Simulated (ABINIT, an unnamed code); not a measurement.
# Converging GW for GeSe (Pnma) in ABINIT

Wanted: a converged G0W0 gap of GeSe (Pnma), or an estimate of the limit.

Main program and level: ABINIT 10.8.3; PBE and many-body steps on it, plane waves.

The database entry behind the starting cell differs from later determinations by our own check (about 0.3 % short), so it need not match the best structure at ambient conditions.

### 1. The starting structure

It takes space group Pnma (No. 62, orthorhombic). The conventional cell has a = 10.790 Å, b = 3.820 Å, c = 4.380 Å, α = 90.00°, β = 90.00°, γ = 90.00°. Nearest to Ge lie 3 Se at 2.54 to 2.58 Å. Nearest to Se lie 3 Ge at 2.54 to 2.58 Å. Farther neighbours and most contacts between anions are not listed.

The cell and positions come from the Crystallography Open Database and are kept as given unless a step says otherwise.

### 2. Empty states on the mesh, 1×4×4 mesh, 225 bands

This step: ABINIT 10.8.3; DFT, PBE, plane waves, norm-conserving pseudopotentials.

The sums over transitions need many empty states on a uniform mesh; this step solves for them.

File run.abi:

```
acell 3*1.0 Angstrom
rprim 
  10.790000000000 0.000000000000 0.000000000000
  0.000000000000 3.820000000000 0.000000000000
  0.000000000000 0.000000000000 4.380000000000
ntypat 2
znucl 32 34
natom 8
typat 1 1 1 1 2 2 2 2
xred 
  0.121000000000 0.750000000000 0.894000000000
  0.621000000000 0.750000000000 0.606000000000
  0.379000000000 0.250000000000 0.394000000000
  0.879000000000 0.250000000000 0.106000000000
  0.852000000000 0.750000000000 0.497000000000
  0.352000000000 0.750000000000 0.003000000000
  0.648000000000 0.250000000000 0.997000000000
  0.148000000000 0.250000000000 0.503000000000
pp_dirpath "pseudos"
pseudos "Ge.upf, Se.upf"
ecut 56
ngkpt 1 4 4
nshiftk 1
shiftk 0 0 0
kptopt 1
chksymbreak 0
iscf -2
irdden 1
istwfk *1
nband 225
nbdbuf 20
tolwfr 1e-09
nstep 60
prtvol 0
indata_prefix "in"
outdata_prefix "out"
tmpdata_prefix "tmp"
```

Launch:

```sh
$ OMP_NUM_THREADS=1 mpirun -n 4 abinit run.abi > log
```

Numbers of over 12 decimals in the logs are rounded to 6 here.

Output:

```text
.Version 10.8.3 of ABINIT. v10.8.2 released Aug 2026.

 Symmetries : space group Pn m a (# 62); Bravais oP (primitive ortho.)
[... echo of the input left out ...]
== DATASET  1 ==================================================================
-   mpi_nproc: 4, omp_nthreads: 1 (-1 if OMP is not activated)

--- !DatasetInfo
iteration_state: {dtset: 1, }
dimensions: {natom: 8, nkpt: 9, mband: 225, nsppol: 1, nspinor: 1, nspden: 1, mpw: 24448, }
cutoff_energies: {ecut:  56.0, pawecutdg:  -1.0, }
[...]
1.59355    1.60763    1.61302    1.63123    1.63272    1.63642    1.64580    1.64667
   1.65765    1.66019    1.66992    1.67057    1.67285    1.67760    1.68000    1.68114
   1.69143
 prteigrs : prtvol=0 or 1, do not print more k-points.

== END DATASET(S) ==============================================================
================================================================================

 -outvars: echo values of variables after computation  --------
            nband         225
             nkpt           9
          spgroup          62
 [... the other variables as echoed above ...]

 Calculation completed.
```

The job ended after 10 min (4 MPI ranks of Arm Neoverse V2, shared host; peak memory 1.2 GiB).

This step gave:

| Property | Result |
| --- | --- |
| gap | 0.7380 eV |
| k of the valence top | 0, 0, 0 |
| k of the conduction bottom | 0, 0, 0 |
| least direct gap | 0.7380 eV |
| k points computed | 9 |
| lowest point of the top converged band, above the valence top | 34.97 eV |

On this mesh the gap is 0.738 eV.

The density comes from a self-consistent run that is not shown.

### 3. Screening, 1×4×4 mesh, 106 bands, screening to 51.7 eV

The RPA dielectric matrix is built and inverted for each q.

This step: RPA screening on PBE, plane waves, norm-conserving pseudopotentials.

Edit run.abi of step 2 so:

```diff
@@ -26,10 +26,11 @@
 chksymbreak 0
-iscf -2
-irdden 1
 istwfk *1
-nband 225
-nbdbuf 20
-tolwfr 1e-09
-nstep 60
-prtvol 0
+occopt 1
+irdwfk 1
+optdriver 3
+nband 106
+ecuteps 1.9
+inclvkb 2
+awtr 1
+symchi 1
 indata_prefix "in"
```

Output:

```text
.Version 10.8.3 of ABINIT. v10.8.2 released Aug 2026.

 Symmetries : space group Pn m a (# 62); Bravais oP (primitive ortho.)
[... echo of the input left out ...]
== DATASET  1 ==================================================================
-   mpi_nproc: 4, omp_nthreads: 1 (-1 if OMP is not activated)

--- !DatasetInfo
iteration_state: {dtset: 1, }
dimensions: {natom: 8, nkpt: 9, mband: 106, nsppol: 1, nspinor: 1, nspden: 1, mpw: 24448, }
cutoff_energies: {ecut:  56.0, pawecutdg:  -1.0, }
electrons: {nelect:   1.84000000E+02, charge:   0.00000000E+00, occopt:   1.00000000E+00, tsmear:   1.00000000E-02, }

 SCREENING: Calculation of the susceptibility and dielectric matrices

 Based on a program developped by R.W. Godby, V. Olevano, G. Onida, and L. Reining.
 Incorporated in ABINIT by V. Olevano, G.-M. Rignanese, and M. Torrent.
.Using double precision arithmetic ; gwpc =  8

[... cell and pseudopotentials left out ...]
--------------------------------------------------------------------------------

 ==== K-mesh for the wavefunctions ====
 Number of points in the irreducible wedge :     9
[... list of points left out ...]
 Together with  8 symmetry operations and time-reversal symmetry
 yields    16 points in the full Brillouin Zone.

 ==== Q-mesh for the screening function ====
 Number of points in the irreducible wedge :     9
[... list of points left out ...]
 Together with  8 symmetry operations and time-reversal symmetry
 yields    16 points in the full Brillouin Zone.

 setmesh: FFT mesh size selected  =    90x   30x   36
          total number of points  =        97200

 vcoul_init : cutoff-mode = AUXILIARY_FUNCTION
 q-points for optical limit:   1
     1)      0.000010    0.000020    0.000030

- screening: taking advantage of time-reversal symmetry
- Maximum band index for partially occupied states nbvw = 92
- Remaining bands to be divided among processors   nbcw = 14
- Number of bands treated by each node ~3

 Number of electrons calculated from density =  184.0000; Expected =  184.0000
 average of density, n =  0.151030
 r_s =    1.1649
 omega_plasma =   37.4875 [eV]

 calculating chi0 at frequencies [eV] :
  1    0.000000E+00    0.000000E+00
  2    0.000000E+00    3.748752E+01

--------------------------------------------------------------------------------
  q-point number  1        q = ( 0.000000, 0.000000, 0.000000) [r.l.u.]
--------------------------------------------------------------------------------
[... chi0 elements left out ...]
 For q-point:  0.000010 0.000020 0.000030
  dielectric constant =  13.8192
  dielectric constant without local fields =  15.6796

  Average fulfillment of the sum rule on Im[epsilon] for q-point    1 :      8.61  [%]
[... wings left out ...]
  q-point number  2        q = ( 0.000000, 0.250000, 0.000000) [r.l.u.]
--------------------------------------------------------------------------------
[... chi0 elements left out ...]
  Average fulfillment of the sum rule on Im[epsilon] for q-point    2 :     10.67  [%]

 [... 7 further q-points ...]
```

Run time: 2.1 min. Hardware: 4 MPI ranks; peak memory 7.2 GiB.

This step gave:

```
ε∞ with local fields, on this mesh, along the program's q direction : 13.82
the same without local fields                                       : 15.68
plasma frequency                                                    : 37.49 eV
plane waves in the screening matrix                                 : 157
```

Local fields lower ε∞ by 12 %. On a Γ-centred mesh this coarse the value itself is usually too large, while a short band sum pulls it down.

### 4. 106 bands, 51.7 eV

The self-energy is evaluated for the states that the input lists, and the levels follow from it, in one-shot runs by the linearised quasiparticle equation.

This step: G0W0 on PBE, plane waves, norm-conserving pseudopotentials.

Edit run.abi of step 3 so:

```diff
@@ -29,8 +29,15 @@
 irdwfk 1
-optdriver 3
+optdriver 4
 nband 106
+gwcalctyp 0
+ecutsigx 56
+symsigma 1
+nkptgw 1
+kptgw 
+  0.0000000000 0.0000000000 0.0000000000
+bdgw 
+  91 94
 ecuteps 1.9
-inclvkb 2
-awtr 1
-symchi 1
+irdscr 1
+ppmodel 1
 indata_prefix "in"
```

Output:

```text
.Version 10.8.3 of ABINIT. v10.8.2 released Aug 2026.

 Symmetries : space group Pn m a (# 62); Bravais oP (primitive ortho.)
[... echo of the input left out ...]
== DATASET  1 ==================================================================
-   mpi_nproc: 4, omp_nthreads: 1 (-1 if OMP is not activated)

--- !DatasetInfo
iteration_state: {dtset: 1, }
dimensions: {natom: 8, nkpt: 9, mband: 106, nsppol: 1, nspinor: 1, nspden: 1, mpw: 24448, }
cutoff_energies: {ecut:  56.0, pawecutdg:  -1.0, }
electrons: {nelect:   1.84000000E+02, charge:   0.00000000E+00, occopt:   1.00000000E+00, tsmear:   1.00000000E-02, }

 SIGMA: Calculation of the GW corrections

 Based on a program developped by R.W. Godby, V. Olevano, G. Onida, and L. Reining.
 Incorporated in ABINIT by V. Olevano, G.-M. Rignanese, and M. Torrent.
.Using double precision arithmetic ; gwpc =  8

[... cell and pseudopotentials left out ...]
--------------------------------------------------------------------------------

 ==== K-mesh for the wavefunctions ====
 Number of points in the irreducible wedge :     9
[... list of points left out ...]
 Together with  8 symmetry operations and time-reversal symmetry
 yields    16 points in the full Brillouin Zone.

 ==== Q-mesh for screening function ====
 Number of points in the irreducible wedge :     9
[... list of points left out ...]
 Together with  8 symmetry operations and time-reversal symmetry
 yields    16 points in the full Brillouin Zone.

 vcoul_init : cutoff-mode = AUXILIARY_FUNCTION
 q-points for optical limit:   1
     1)      0.000010    0.000020    0.000030
 setmesh: FFT mesh size selected  =   144x   50x   60
          total number of points  =       432000

 Number of electrons calculated from density =  184.0000; Expected =  184.0000
 average of density, n =  0.151030
 r_s =    1.1649
 omega_plasma =   37.4875 [eV]

 === KS Band Gaps ===
  >>>> For spin  1
   Minimum direct gap =   0.7378 [eV], located at k-point      :   0.0000  0.0000  0.0000
   Fundamental gap    =   0.7378 [eV], Top of valence bands at :   0.0000  0.0000  0.0000
                                       Bottom of conduction at :   0.0000  0.0000  0.0000
 SIGMA fundamental parameters:
 PLASMON POLE MODEL  1
 number of plane-waves for SigmaX                24355
 number of plane-waves for SigmaC and W            157
 number of plane-waves for wavefunctions         24355
 number of bands                                   106
 number of independent spin polarizations            1
 number of spinorial components                      1
 number of k-points in IBZ                           9
 number of q-points in IBZ                           9
 number of symmetry operations                       8
 number of k-points in BZ                           16
 number of q-points in BZ                           16
 number of frequencies for dSigma/dE                 9
 frequency step for dSigma/dE [eV]                0.25
 number of omega for Sigma on real axis              0
 max omega for Sigma on real axis  [eV]           0.00
 zcut for avoiding poles [eV]                     0.10

 EPSILON^-1 parameters (SCR file):
 dimension of the eps^-1 matrix on file            157
 dimension of the eps^-1 matrix used               157
 number of plane-waves for wavefunctions         24355
 number of bands                                   106
 number of q-points in IBZ                           9
 number of frequencies                               2
 number of real frequencies                          1
 number of imag frequencies                          1

 matrix elements of self-energy operator (all in [eV])

 Perturbative Calculation

--- !SelfEnergy_ee
iteration_state: {dtset: 1, }
kpoint     : [   0.000,    0.000,    0.000, ]
spin       : 1
KS_gap     :    0.738
QP_gap     :    1.290
Delta_QP_KS:    0.552
data: !SigmaeeData |
     Band     E0 <VxcDFT>   SigX SigC(E0)      Z dSigC/dE  Sig(E)    E-E0       E
       91   5.337 -13.588 -15.521   2.927   0.785  -0.273 -12.807   0.781   6.118
       92   6.069 -14.202 -15.764   2.736   0.791  -0.264 -13.273   0.929   6.998
       93   6.807 -11.481  -7.562  -2.069   0.801  -0.249 -10.000   1.481   8.288
       94   8.824 -11.341  -7.325  -1.985   0.813  -0.231  -9.690   1.651  10.475

== END DATASET(S) ==============================================================
================================================================================

 -outvars: echo values of variables after computation  --------
           etotal      0.0000000000E+00
            nband         106
             nkpt           9
          spgroup          62
 [... the other variables as echoed above ...]

 Calculation completed.
```

Elapsed: 13 s, on 4 MPI ranks; peak memory 6.7 GiB.

Numbers from this step:

* G0W0 gap on the points computed: 1.29 eV
* starting gap on the mesh: 0.7380 eV
* k of the valence top: 0, 0, 0
* k of the conduction bottom: 0, 0, 0
* Z at the valence top: 0.791
* Z at the conduction bottom: 0.801
* least direct G0W0 gap on the computed points: 1.29 eV

The gap on the mesh goes from 0.74 eV to 1.29 eV, a correction of +0.55 eV.

### 5. Screening, 1×4×4 mesh, 138 bands, screening to 98 eV

This step: RPA screening on PBE, plane waves, norm-conserving pseudopotentials.

Edit run.abi of step 4 so:

```diff
@@ -29,15 +29,8 @@
 irdwfk 1
-optdriver 4
-nband 106
-gwcalctyp 0
-ecutsigx 56
-symsigma 1
-nkptgw 1
-kptgw 
-  0.0000000000 0.0000000000 0.0000000000
-bdgw 
-  91 94
-ecuteps 1.9
-irdscr 1
-ppmodel 1
+optdriver 3
+nband 138
+ecuteps 3.6
+inclvkb 2
+awtr 1
+symchi 1
 indata_prefix "in"
```

Output:

```text
.Version 10.8.3 of ABINIT. v10.8.2 released Aug 2026.

 Symmetries : space group Pn m a (# 62); Bravais oP (primitive ortho.)
[... echo of the input left out ...]
== DATASET  1 ==================================================================
-   mpi_nproc: 4, omp_nthreads: 1 (-1 if OMP is not activated)

--- !DatasetInfo
iteration_state: {dtset: 1, }
dimensions: {natom: 8, nkpt: 9, mband: 138, nsppol: 1, nspinor: 1, nspden: 1, mpw: 24448, }
cutoff_energies: {ecut:  56.0, pawecutdg:  -1.0, }
electrons: {nelect:   1.84000000E+02, charge:   0.00000000E+00, occopt:   1.00000000E+00, tsmear:   1.00000000E-02, }

 SCREENING: Calculation of the susceptibility and dielectric matrices

 Based on a program developped by R.W. Godby, V. Olevano, G. Onida, and L. Reining.
 Incorporated in ABINIT by V. Olevano, G.-M. Rignanese, and M. Torrent.
.Using double precision arithmetic ; gwpc =  8

[... cell and pseudopotentials left out ...]
--------------------------------------------------------------------------------

 ==== K-mesh for the wavefunctions ====
 Number of points in the irreducible wedge :     9
[... list of points left out ...]
 Together with  8 symmetry operations and time-reversal symmetry
 yields    16 points in the full Brillouin Zone.

 ==== Q-mesh for the screening function ====
 Number of points in the irreducible wedge :     9
[... list of points left out ...]
 Together with  8 symmetry operations and time-reversal symmetry
 yields    16 points in the full Brillouin Zone.

 setmesh: FFT mesh size selected  =    90x   32x   36
          total number of points  =       103680

 vcoul_init : cutoff-mode = AUXILIARY_FUNCTION
 q-points for optical limit:   1
     1)      0.000010    0.000020    0.000030

- screening: taking advantage of time-reversal symmetry
- Maximum band index for partially occupied states nbvw = 92
- Remaining bands to be divided among processors   nbcw = 46
- Number of bands treated by each node ~11

 Number of electrons calculated from density =  184.0000; Expected =  184.0000
 average of density, n =  0.151030
 r_s =    1.1649
 omega_plasma =   37.4875 [eV]

 calculating chi0 at frequencies [eV] :
  1    0.000000E+00    0.000000E+00
  2    0.000000E+00    3.748752E+01

--------------------------------------------------------------------------------
  q-point number  1        q = ( 0.000000, 0.000000, 0.000000) [r.l.u.]
--------------------------------------------------------------------------------
[... chi0 elements left out ...]
 For q-point:  0.000010 0.000020 0.000030
  dielectric constant =  13.9692
  dielectric constant without local fields =  16.1850

  Average fulfillment of the sum rule on Im[epsilon] for q-point    1 :     16.02  [%]
[... wings left out ...]
  q-point number  2        q = ( 0.000000, 0.250000, 0.000000) [r.l.u.]
--------------------------------------------------------------------------------
[... chi0 elements left out ...]
  Average fulfillment of the sum rule on Im[epsilon] for q-point    2 :     17.65  [%]

 [... 7 further q-points ...]
```

Wall time 6.5 min (4 MPI ranks); peak memory 8.4 GiB; 26 min of CPU time.

This step gave:

```yaml
eps_infinity_with_local_fields_on_this_mesh_along_the_program_s_q_direction: 13.97
the_same_without_local_fields: 16.18
plasma_frequency: 37.49 eV
plane_waves_in_the_screening_matrix: 397
```

(Continued in part 2 of 2.)

[Paths, hosts, dates, memory and timing lines, banners, echoed tables and standing remarks are left out of the program output.]

[Logs are printed without paths, hosts, clocks, repeated set-up lines and the standing remarks that a program may print on its own settings, such as how far it seeks lower states.]

[Runs of the session that timed out or met a known fault of the program may be left out.]

[Hosts, paths, dates, database ids (printed as entryN), source tags and the programs' standing remarks are cut or masked in the printed files.]

[G0W0 gaps are taken among the corrected bands and points alone; a level outside them can change the order at an edge.]

[Where the unnamed code stands beside ABINIT at settings called matched, ABINIT's density can come from a denser mesh and the files from another edition; pairs whose starting gaps differed by over 0.03 eV were left out, so agreement reads better than it is.]
